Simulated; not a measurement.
## BAs (F-43m): modes against uniaxial strain along [001]

Wanted: the shifts of the zone-centre modes of BAs (F-43m) with strain.

Program: an electronic-structure code. Level of theory: DFT PBE, scalar-relativistic, plane waves, PAW; PAW set soft_1. Results are calculated unless marked as measured.

### Step 1. The structure

Symmetry: F-43m, No. 216, cubic system. Conventional cell: a = 4.777 Å, b = 4.777 Å, c = 4.777 Å, α = 90.00°, β = 90.00°, γ = 90.00°. Nearest to B lie 4 As at 2.07 Å. Nearest to As lie 4 B at 2.07 Å. Farther neighbours are not listed.

### Step 2. Relaxation

The cell and atoms are relaxed, since residual forces and stress would shift the frequencies.

input.yaml

```yaml
crystal:
  lattice:
    - [0.0, 2.3885, 2.3885]
    - [2.3885, 0.0, 2.3885]
    - [2.3885, 2.3885, 0.0]
  atoms:
    - { symbol: B, position: [0.0, 0.0, 0.0] }
    - { symbol: As, position: [0.75, 0.75, 0.75] }
kpoints:
  mp_grid: { grid: [10, 10, 10] }
hamiltonian:
  xc: pbe
  pseudopotentials: { kind: paw, paw: { folder: soft_1 } }
scf:
  occupations: { method: gaussian, width: 0.02 }
output:
  forces: true
  stress: true
  eigenvalues: true
  write_density: true
  write_potential: true
  elf: true
  volumetric_format: npy
relax:
  adjacent_minimum: "off"
  f_tol: 0.005
  max_steps: 80
  cell: { stress_tol: 0.05 }
```

Launch:

```console
$ dft run input.yaml --threads 4 --pin off --max-ram 10240MiB --backend cpu --events-out ev --progress --plain --runs-dir out
```

Numbers of over 12 decimals in the logs are rounded to 6 here.

The program printed:

```text
Engine: dft, aarch64-unknown-linux-gnu
Pseudopotentials: kind: paw
Pseudopotential: B, paw, valence charge 3, recommended cutoff 420 eV (normal), soft_1/B.paw
Pseudopotential: As, paw, valence charge 15, recommended cutoff 420 eV (normal), soft_1/As.paw
Functional definition: PBE
  parameter kappa = 0.804
  parameter beta = 0.066725
  exchange = pbe_x(kappa = kappa, mu = beta*pi^2/3)
  correlation = pbe_c(beta = beta)
Crystal: 2 atoms, lattice volume = 27.252 Å³
Basis set: ecut = 420 eV, 531 PW (Γ), exchange–correlation on 48×48×48 points (8 copies of the dense FFT grid, shifted against one another)
Bands: 13, of which v1, the nominal top of the filled ones, is band 9 counted from 1 (8 counted from 0)
Symmetry: 24 space group operations
Space group: F-43m (ITA 216), of the structure as read, at distance tolerance 3.0e-5 Å
k-points: 47 of 1000 (time reversal used)
Non-local potential: B, projectors of the file, l = 0: 2, l = 1: 2, l = 2: 1
Non-local potential: As, projectors of the file, l = 0: 2, l = 1: 2, l = 2: 3, l = 3: 1
PAW form: soft (Blöchl's): semilocal exchange-correlation on the pseudo side does not see the compensation charge
PAW one-centre angular grid: B, 110 points (default); XC on 64 Gauss nodes
PAW one-centre angular grid: As, 590 points (default); XC on 64 Gauss nodes
Initial density: superposition of atomic densities (chi_scale 0.1, normalization cell, long waves kept (reshape's long-wave potential 0.00 eV rms))
Initial wavefunctions: pseudopotential atomic-orbital guess
Functional: x = pbe(κ = 0.804, μ = 0.219515), c = pbe(β = 0.066725)
SCF iter   1: F=—  HF=-5012.743948 eV  |F-HF|=—  |Δ(HF+E_count)|=         —  Δρ=7.79e-2  dr2=2.15e0  ethr=3.10e-3  ⟨swp⟩=5.7  Hψ=3449  notcnv=0
preconditioner: auto → none  [insulator: Δε(μ)=1.741 eV  Ē_g=12.442 eV  σ=0.020 eV  W_gap=1.00  n_scr=8 (ndim 8)  ℏωp=20.1 eV  f_vac=0.000  D(μ)=0.00/eV (n_scr^D=0)  ε∞_Penn≈3.6]
SCF iter   2: F=—  HF=-5012.138143 eV  |F-HF|=—  |Δ(HF+E_count)|=   6.06e-1  Δρ=2.58e-2  dr2=1.57e-1  ethr=3.10e-3  ⟨swp⟩=3.0  Hψ=1421  notcnv=0
SCF iter   3: F=—  HF=-5012.107638 eV  |F-HF|=—  |Δ(HF+E_count)|=   3.05e-2  Δρ=1.12e-2  dr2=2.31e-2  ethr=8.70e-4  ⟨swp⟩=2.6  Hψ=1077  notcnv=0
SCF iter   4: F=—  HF=-5012.107522 eV  |F-HF|=—  |Δ(HF+E_count)|=   1.16e-4  Δρ=4.58e-3  dr2=4.49e-3  ethr=1.28e-4  ⟨swp⟩=3.0  Hψ=1091  notcnv=0
SCF iter   5: F=—  HF=-5012.106737 eV  |F-HF|=—  |Δ(HF+E_count)|=   7.85e-4  Δρ=1.01e-3  dr2=2.06e-4  ethr=2.50e-5  ⟨swp⟩=3.0  Hψ=1219  notcnv=0
SCF iter   6: F=—  HF=-5012.106752 eV  |F-HF|=—  |Δ(HF+E_count)|=   1.53e-5  Δρ=1.26e-4  dr2=2.99e-6  ethr=1.15e-6  ⟨swp⟩=2.9  Hψ=1059  notcnv=0
SCF iter   7: F=—  HF=-5012.106754 eV  |F-HF|=—  |Δ(HF+E_count)|=   1.84e-6  Δρ=7.80e-6  dr2=1.19e-8  ethr=5.56e-10  ⟨swp⟩=6.6  Hψ=3885  notcnv=0
SCF iter   8: F=-5012.106754 eV  HF=-5012.106754 eV  |F-HF|=9.09e-12  |Δ(HF+E_count)|=   2.23e-8  Δρ=4.75e-7  dr2=5.76e-11  ethr=6.63e-11  ⟨swp⟩=4.9  Hψ=3010  notcnv=0
SCF 1 converged in 8 iterations: F = -5012.106754 eV  dr2 = 5.76e-11
  greatest PAW one-centre occupation: 0.999 electrons in one spin orbital (limit 2), on the As atom at site 1 (counted from 0), in its partial waves of l = 2
relax step   1: F+E_penalty+E_count = -5012.10675410 eV  Δ(F+E_penalty+E_count) = +0.000e0 eV  max|allowed force component| = 2.515e-16 eV/Å  Δτ_max = 0.0000 Å  P = +2.769 GPa  Ω = 27.252 Å³  (8 SCF iters, dr2 threshold 1.00e-7 eV, accepted)
Crystal: 2 atoms, lattice volume = 27.650 Å³
Basis set: ecut = 420 eV, 537 PW (Γ), exchange–correlation on 48×48×48 points (8 copies of the dense FFT grid, shifted against one another)
Initial density: handed on by an earlier stage of this run
Initial wavefunctions: those handed on with the density
iter 1 solved again at ethr=1.13e-5 eV; its pass at ethr=3.10e-3 eV (dr2=2.03e-3 eV) is discarded
SCF iter   1: F=—  HF=-5012.111496 eV  |F-HF|=—  |Δ(HF+E_count)|=         —  Δρ=2.21e-3  dr2=2.02e-3  ethr=1.13e-5  ⟨swp⟩=1.8  Hψ=3923  notcnv=0
preconditioner: auto → none  [insulator: Δε(μ)=1.187 eV  Ē_g=12.298 eV  σ=0.020 eV  W_gap=1.00  n_scr=8 (ndim 8)  ℏωp=20.0 eV  f_vac=0.002  D(μ)=0.00/eV (n_scr^D=0)  ε∞_Penn≈3.6]
SCF iter   2: F=—  HF=-5012.110908 eV  |F-HF|=—  |Δ(HF+E_count)|=   5.88e-4  Δρ=5.18e-4  dr2=9.60e-5  ethr=1.12e-5  ⟨swp⟩=2.0  Hψ=948  notcnv=0
SCF iter   3: F=—  HF=-5012.110890 eV  |F-HF|=—  |Δ(HF+E_count)|=   1.85e-5  Δρ=1.96e-4  dr2=1.25e-5  ethr=5.33e-7  ⟨swp⟩=2.6  Hψ=967  notcnv=0
SCF iter   4: F=—  HF=-5012.110892 eV  |F-HF|=—  |Δ(HF+E_count)|=   2.39e-6  Δρ=6.15e-5  dr2=1.36e-6  ethr=6.97e-8  ⟨swp⟩=2.2  Hψ=1042  notcnv=0
SCF iter   5: F=-5012.110892 eV  HF=-5012.110892 eV  |F-HF|=5.34e-8  |Δ(HF+E_count)|=   2.18e-7  Δρ=1.39e-5  dr2=4.36e-8  ethr=1.11e-9  ⟨swp⟩=8.9  Hψ=4246  notcnv=0
SCF 2 converged in 5 iterations: F = -5012.110892 eV  dr2 = 4.36e-8
  Residual-converged pass: ⟨swp⟩=1.0  Hψ=800  notcnv=0  max |occ|·‖R‖ = 7.1e-9 eV (tolerance 1.0e-8 eV)  dr2=4.36e-8  dr2_onsite=8.37e-9  max |Δocc| = 0.0e0
relax step   2: F+E_penalty+E_count = -5012.11089219 eV  Δ(F+E_penalty+E_count) = -4.138e-3 eV  max|allowed force component| = 2.024e-17 eV/Å  Δτ_max = 0.0000 Å  P = +0.751 GPa  Ω = 27.650 Å³  energy of the carried Pulay correction = -2.022e-4 eV  (5 SCF iters, dr2 threshold 2.00e-7 eV, accepted)
Crystal: 2 atoms, lattice volume = 27.801 Å³
iter 1 solved again at ethr=1.58e-6 eV; its pass at ethr=3.10e-3 eV (dr2=2.84e-4 eV) is discarded
SCF iter   1: F=—  HF=-5012.111263 eV  |F-HF|=—  |Δ(HF+E_count)|=         —  Δρ=8.19e-4  dr2=2.82e-4  ethr=1.58e-6  ⟨swp⟩=2.0  Hψ=3842  notcnv=0
preconditioner: auto → none  [insulator: Δε(μ)=1.200 eV  Ē_g=12.254 eV  σ=0.020 eV  W_gap=1.00  n_scr=8 (ndim 8)  ℏωp=19.9 eV  f_vac=0.002  D(μ)=0.00/eV (n_scr^D=0)  ε∞_Penn≈3.6]
SCF iter   2: F=—  HF=-5012.111183 eV  |F-HF|=—  |Δ(HF+E_count)|=   8.01e-5  Δρ=1.97e-4  dr2=1.41e-5  ethr=1.57e-6  ⟨swp⟩=2.0  Hψ=783  notcnv=0
SCF iter   3: F=—  HF=-5012.111180 eV  |F-HF|=—  |Δ(HF+E_count)|=   3.56e-6  Δρ=7.54e-5  dr2=1.87e-6  ethr=7.81e-8  ⟨swp⟩=2.6  Hψ=960  notcnv=0
SCF iter   4: F=—  HF=-5012.111180 eV  |F-HF|=—  |Δ(HF+E_count)|=   4.51e-7  Δρ=2.44e-5  dr2=2.16e-7  ethr=1.04e-8  ⟨swp⟩=2.4  Hψ=1048  notcnv=0
SCF iter   5: F=-5012.111180 eV  HF=-5012.111180 eV  |F-HF|=9.05e-9  |Δ(HF+E_count)|=   4.41e-8  Δρ=5.62e-6  dr2=7.30e-9  ethr=1.11e-9  ⟨swp⟩=8.0  Hψ=3668  notcnv=0
SCF 3 converged in 5 iterations: F = -5012.111180 eV  dr2 = 7.30e-9
relax step   3: F+E_penalty+E_count = -5012.11118016 eV  Δ(F+E_penalty+E_count) = -2.880e-4 eV  max|allowed force component| = 7.112e-17 eV/Å  Δτ_max = 0.0000 Å  P = +0.023 GPa  Ω = 27.801 Å³  energy of the carried Pulay correction = -2.782e-4 eV  (5 SCF iters, dr2 threshold 2.00e-7 eV, accepted)
Initial wavefunctions: pseudopotential atomic-orbital guess (no wavefunctions were taken with the density)
iter 1 solved again at ethr=4.14e-8 eV; its pass at ethr=3.10e-3 eV (dr2=7.45e-6 eV) is discarded
SCF iter   1: F=—  HF=-5012.111476 eV  |F-HF|=—  |Δ(HF+E_count)|=         —  Δρ=3.63e-5  dr2=5.49e-8  ethr=4.14e-8  ⟨swp⟩=3.0  Hψ=5128  notcnv=0
preconditioner: auto → none  [insulator: Δε(μ)=1.204 eV  Ē_g=12.253 eV  σ=0.020 eV  W_gap=1.00  n_scr=8 (ndim 8)  ℏωp=19.9 eV  f_vac=0.001  D(μ)=0.00/eV (n_scr^D=0)  ε∞_Penn≈3.6]
SCF iter   2: F=—  HF=-5012.111476 eV  |F-HF|=—  |Δ(HF+E_count)|=   6.33e-7  Δρ=1.89e-5  dr2=1.69e-8  ethr=3.05e-10  ⟨swp⟩=2.0  Hψ=1033  notcnv=0
SCF iter   3: F=—  HF=-5012.111476 eV  |F-HF|=—  |Δ(HF+E_count)|=   7.05e-8  Δρ=4.11e-6  dr2=2.45e-9  ethr=9.37e-11  ⟨swp⟩=2.0  Hψ=799  notcnv=0
SCF iter   4: F=—  HF=-5012.111476 eV  |F-HF|=—  |Δ(HF+E_count)|=   1.89e-9  Δρ=6.56e-7  dr2=4.68e-11  ethr=1.36e-11  ⟨swp⟩=2.0  Hψ=1027  notcnv=0
SCF iter   5: F=-5012.111476 eV  HF=-5012.111476 eV  |F-HF|=5.46e-12  |Δ(HF+E_count)|=  1.06e-10  Δρ=1.30e-7  dr2=1.85e-12  ethr=1.00e-12  ⟨swp⟩=5.0  Hψ=2243  notcnv=0
SCF 4 converged in 5 iterations: F = -5012.111476 eV  dr2 = 1.85e-12
relax step   4: F+E_penalty+E_count = -5012.11147593 eV  Δ(F+E_penalty+E_count) = -2.958e-4 eV  max|allowed force component| = 4.973e-17 eV/Å  Δτ_max = 0.0000 Å  P = +0.038 GPa  Ω = 27.801 Å³  stress off target by 3.82e-2 GPa  SCF on the basis re-selected at this cell (its energy is not comparable with the rows above)  (5 SCF iters)
basis re-selected at this cell: Δ(F+E_penalty+E_count) = -2.958e-4 eV, ΔP = +0.015 GPa vs the last step (what re-selecting the basis moved, of the pressure what is left beyond the Pulay correction that the steps carried, after the strain that the cell walked since its last selection, with what the two solves' SCF thresholds leave and, on support functions, any second-order correction that the steps lacked; it is no m [...]
SCF converged after 5 iterations
Free energy (F): -5012.111476 eV
Harris-Foulkes:  -5012.111476 eV  (|F-HF|=5.46e-12)
Internal energy: -5012.111476 eV  (E = F + TS)
E sigma→0 (E₀):  -5012.111476 eV
Fermi energy:    10.995227 eV
--- Per-component energies (eV) ---
  E_band       = -222.662040
  E_kinetic    = 146.038039
  E_local      = -1972.222318  (includes V_loc(G=0)·N_el)
  E_nonlocal   = -384.212829
  E_hartree    = 1108.102324
  E_xc         = -103.049131
  E_vxc        = -112.241295  (∫ρ·V_xc dr)
  E_paw        = -2092.422568  (= ΣΔE_a)
  E_vpaw       = -116.228323  (= ΣTr[D̂ρ^β])
  E_aug_tail   = -0.000005  (compensation charges beyond the density's cutoff)
  E_ewald      = -1714.344987
  E_smearing   = -0.000000  (= −TS)
  E_closure    = 0.000000  (closes the sum)
  Σ components = -5012.111476   (vs F -5012.111476, Δ=0.00e0)
--- Forces (eV/Å), atoms counted from 1 ---
  atom   1  B     -0.00000000    -0.00000000     0.00000000
  atom   2  As     0.00000000     0.00000000     0.00000000
  max |Σ_I F_I| component: 1.04e-16 eV/Å
--- Stress (GPa, compression-positive) ---
        0.038236      -0.000000       0.000000
       -0.000000       0.038236       0.000000
       -0.000000       0.000000       0.038236
  P = ⅓ Tr σ = 0.0382 GPa (0.382 kbar)
--- Band table (eV; the first three rows and the last of 47) ---
  k-point 0: bands = [... 5 lower, -4.8277, 10.3932, 10.3932, 10.3932, 13.6481, 13.6481, 13.6481, 14.8107]
  k-point 1: bands = [... 5 lower, -4.6666, 9.0096, 10.0989, 10.0989, 13.7484, 14.0370, 14.0370, 15.7355]
  k-point 2: bands = [... 5 lower, -4.1919, 6.6790, 9.5360, 9.5360, 13.5011, 14.7448, 14.7448, 17.4083]
  k-point 46: bands = [... 5 lower, -0.6183, 2.3775, 5.1575, 5.4088, 14.9153, 15.1999, 18.1040, 18.2402]
--- Relaxed structure (3 steps of the walk, 3 accepted, 1 SCFs on fresh bases) ---
  F+E_penalty+E_count = -5012.11147593 eV   max|allowed force component| = 4.973e-17 eV/Å   (the final SCF, on the basis selected at the relaxed cell)
  cell:  # Å, volume = 27.8012 Å³
    - [0, 2.404425, 2.404425]
    - [2.404425, 0, 2.404425]
    - [2.404425, 2.404425, 0]
  atoms:
    - { symbol: B, position: [0, 0, 0] }
    - { symbol: As, position: [0.75, 0.75, 0.75] }
```

The job ended after 2.1 s (4 threads of Arm Neoverse V2, shared host; peak memory 0.32 GiB).

Relaxation path:

```tsv
step	energy less that of the first step (eV)	largest force component (eV/Å)	pressure (GPa)	volume (Å³)
1	0.0000	0.0000	2.77	27.25
2	-0.0041	0.0000	0.75	27.65
3	-0.0044	0.0000	0.02	27.80
4*	-0.0047	0.0000	0.04	27.80
```

Relaxation steps marked * repeat the geometry before them on a plane-wave basis chosen anew for their cell, so energy and pressure can jump there.

The run keeps the 24 symmetry operations that it works with, so distortions that break them were not tested.

```tsv
conventional cell, symmetrised	before	after	change
a (Å)	4.777	4.809	+0.7 %
b (Å)	4.777	4.809	+0.7 %
c (Å)	4.777	4.809	+0.7 %
volume (Å³/atom)	13.63	13.90	+2.0 %
```

Final coordinates:

```xyz
2
Lattice="0.0000 2.4044 2.4044 2.4044 0.0000 2.4044 2.4044 2.4044 0.0000" Properties=species:S:1:pos:R:3 pbc="T T T"
B     0.0000    0.0000    0.0000
As    3.6066    3.6066    3.6066
```

Numbers from this step:

```yaml
pressure: 0.03824 GPa
gap_on_the_k_mesh: 1.204 eV
volume_per_atom: 13.90 Å³
```

Valence density in the ac plane of a cell with a along [110], b along [-110] and c along [001] of the cube at fractional y = 0.500, with atoms of B and As within 0.2 Å of it. It is the smooth field of the valence electrons, not physical close to the nuclei.

Ten steps, logarithmic in the rise over the least value, from '0' (0 e/Å³) to '9' (29 e/Å³), each cell a mean:
```
2110000112210000012
5310000135521000125
9621001279841101148
9732112379842111249
6422222246532222235
2222222222222222222
1112222111112212211
0011221100001222100
0001111000001111000
0000110000000010000
0000000000000000000
0000000000000000000
0000000000000000000
```
Columns run along a (6.8 Å), rows up along c (4.8 Å), edges of the conventional cell, whose origin can differ from the input's. Atoms in or near the plane, at fractional coordinates: B at (0.75, 0.50), B at (0.25, 0.50), As at (0.50, 0.75), As at (0.00, 0.75).

ELF in the ac plane of a cell with a along [110], b along [-110] and c along [001] of the cube at fractional y = 0.500, with atoms of B and As within 0.2 Å of it. It is the smooth field of the valence electrons, not physical close to the nuclei.

Ten even steps from '_' (0.01) to '@' (0.86), each cell a mean:
```
**++==..____..==++****++::______::++**
==++++--....--++++====++==::__::==++==
..--**++----++**--....++**==--==**++..
..--##%%****%%##--__..**%%##**##%%++..
==**@@@@####@@@@**==++%%@@%%**%%@@%%++
**%%@@%%::::%%@@%%**##@@@@++..++@@@@##
==**##++____++##**==++##**::__::####++
..::==++--==++==::....--++==--==++--..
____::++****++::______..==******==..__
____..--====--..________::====--::____
______........____________......______
..________________....______________..
==--..________..--==--::__________::--
```
Columns run along a (6.8 Å), rows up along c (4.8 Å), edges of the conventional cell, whose origin can differ from the input's. Atoms in or near the plane, at fractional coordinates: B at (0.75, 0.50), B at (0.25, 0.50), As at (0.50, 0.75), As at (0.00, 0.75).

Electrostatic potential energy in the ac plane of a cell with a along [110], b along [-110] and c along [001] of the cube at fractional y = 0.500, with atoms of B and As within 0.2 Å of it. With pseudopotentials it is smooth inside the atoms' cores, unlike the true potential.

Values in eV, 7 rows by 16 columns, each cell a mean:
```
 -2  -1   8  12  12  10   2  -2  -2  -1   8  12  12  10   2  -2
 20   2  -1  10  11   5  -5  16  20   2  -1  10  11   5  -5  16
  3  -3   1  -7 -11   0  -2   0   3  -3   1  -7 -11   0  -2   0
  8   9  -2 -28 -30 -13   7   9   8   9  -2 -28 -30 -13   7   9
 13  12   9   1  -2   7  12  13  13  12   9   1  -2   7  12  13
 13  13  13  12  12  12  13  13  13  13  13  12  12  12  13  13
 11  12  12  13  13  13  12  11  11  12  12  13  13  13  12  11
```
Columns run along a (6.8 Å; values clipped at the 3rd and 97th percentile), rows up along c (4.8 Å), edges of the conventional cell, whose origin can differ from the input's. Atoms in or near the plane, at fractional coordinates: B at (0.75, 0.50), B at (0.25, 0.50), As at (0.50, 0.75), As at (0.00, 0.75).

In this step the volume went from 13.63 to 13.90 Å³/atom.

### Step 3. Tight relaxation

Phonons need small forces and stress, so the relaxation is finished with tight tolerances on 12×12×12 k points.

input.yaml

```yaml
crystal:
  lattice:
    - [0.0, 2.4044247869, 2.4044247869]
    - [2.4044247869, 0.0, 2.4044247869]
    - [2.4044247869, 2.4044247869, 0.0]
  atoms:
    - { symbol: B, position: [0.0, 0.0, 0.0] }
    - { symbol: As, position: [0.75, 0.75, 0.75] }
kpoints:
  mp_grid: { grid: [12, 12, 12] }
hamiltonian:
  xc: pbe
  pseudopotentials: { kind: paw, paw: { folder: soft_1 } }
scf:
  occupations: { method: fixed }
output:
  forces: true
  stress: true
  eigenvalues: true
relax:
  adjacent_minimum: "off"
  f_tol: 0.001
  max_steps: 60
  cell: { stress_tol: 0.01 }
```

The program printed:

```text
[...]
Crystal: 2 atoms, lattice volume = 27.801 Å³
Basis set: ecut = 420 eV, 537 PW (Γ), exchange–correlation on 48×48×48 points (8 copies of the dense FFT grid, shifted against one another)
Bands: 13, of which v1, the nominal top of the filled ones, is band 9 counted from 1 (8 counted from 0)
Symmetry: 24 space group operations
[...]
k-points: 72 of 1728 (time reversal used)
[...]
k-point 71: bands = [... 5 lower, -0.6068, 2.4289, 5.0302, 5.3202, 15.6488, 16.2166, 17.1596, 17.3075]
--- Relaxed structure (3 steps of the walk, 3 accepted, 1 SCFs on fresh bases) ---
[...]
cell:  # Å, volume = 27.8095 Å³
    - [0, 2.404664, 2.404664]
    - [2.404664, 0, 2.404664]
    - [2.404664, 2.404664, 0]
  atoms:
    - { symbol: B, position: [0, 0, 0] }
    - { symbol: As, position: [0.75, 0.75, 0.75] }
[key lines of the parts left out:]
SCF converged after 5 iterations
Free energy (F): -5012.111814 eV
Fermi energy:    10.388452 eV
P = ⅓ Tr σ = -0.0001 GPa (-0.001 kbar)
```

Elapsed: 2.5 s, on 4 threads; peak memory 0.33 GiB; 8.9 s of CPU time.

Little changed from the start: no atom moved by 0.005 Å and no cell edge by 0.1 %.

Numbers from this step:

```yaml
pressure: -5.96e-5 GPa
gap_on_the_k_mesh: 1.213 eV
```

The forces vanish by symmetry and the pressure is 0.000 GPa, within the tolerances set. The cell now holds 13.90 Å³/atom.

(Part 1 of 3 ends here.)

[Logs are printed without paths, hosts, clocks, repeated set-up lines and the standing remarks that a program may print on its own settings, such as how far it seeks lower states.]

[Hosts, paths, dates, database ids (printed as entryN), source tags and the programs' standing remarks are cut or masked in the printed files.]
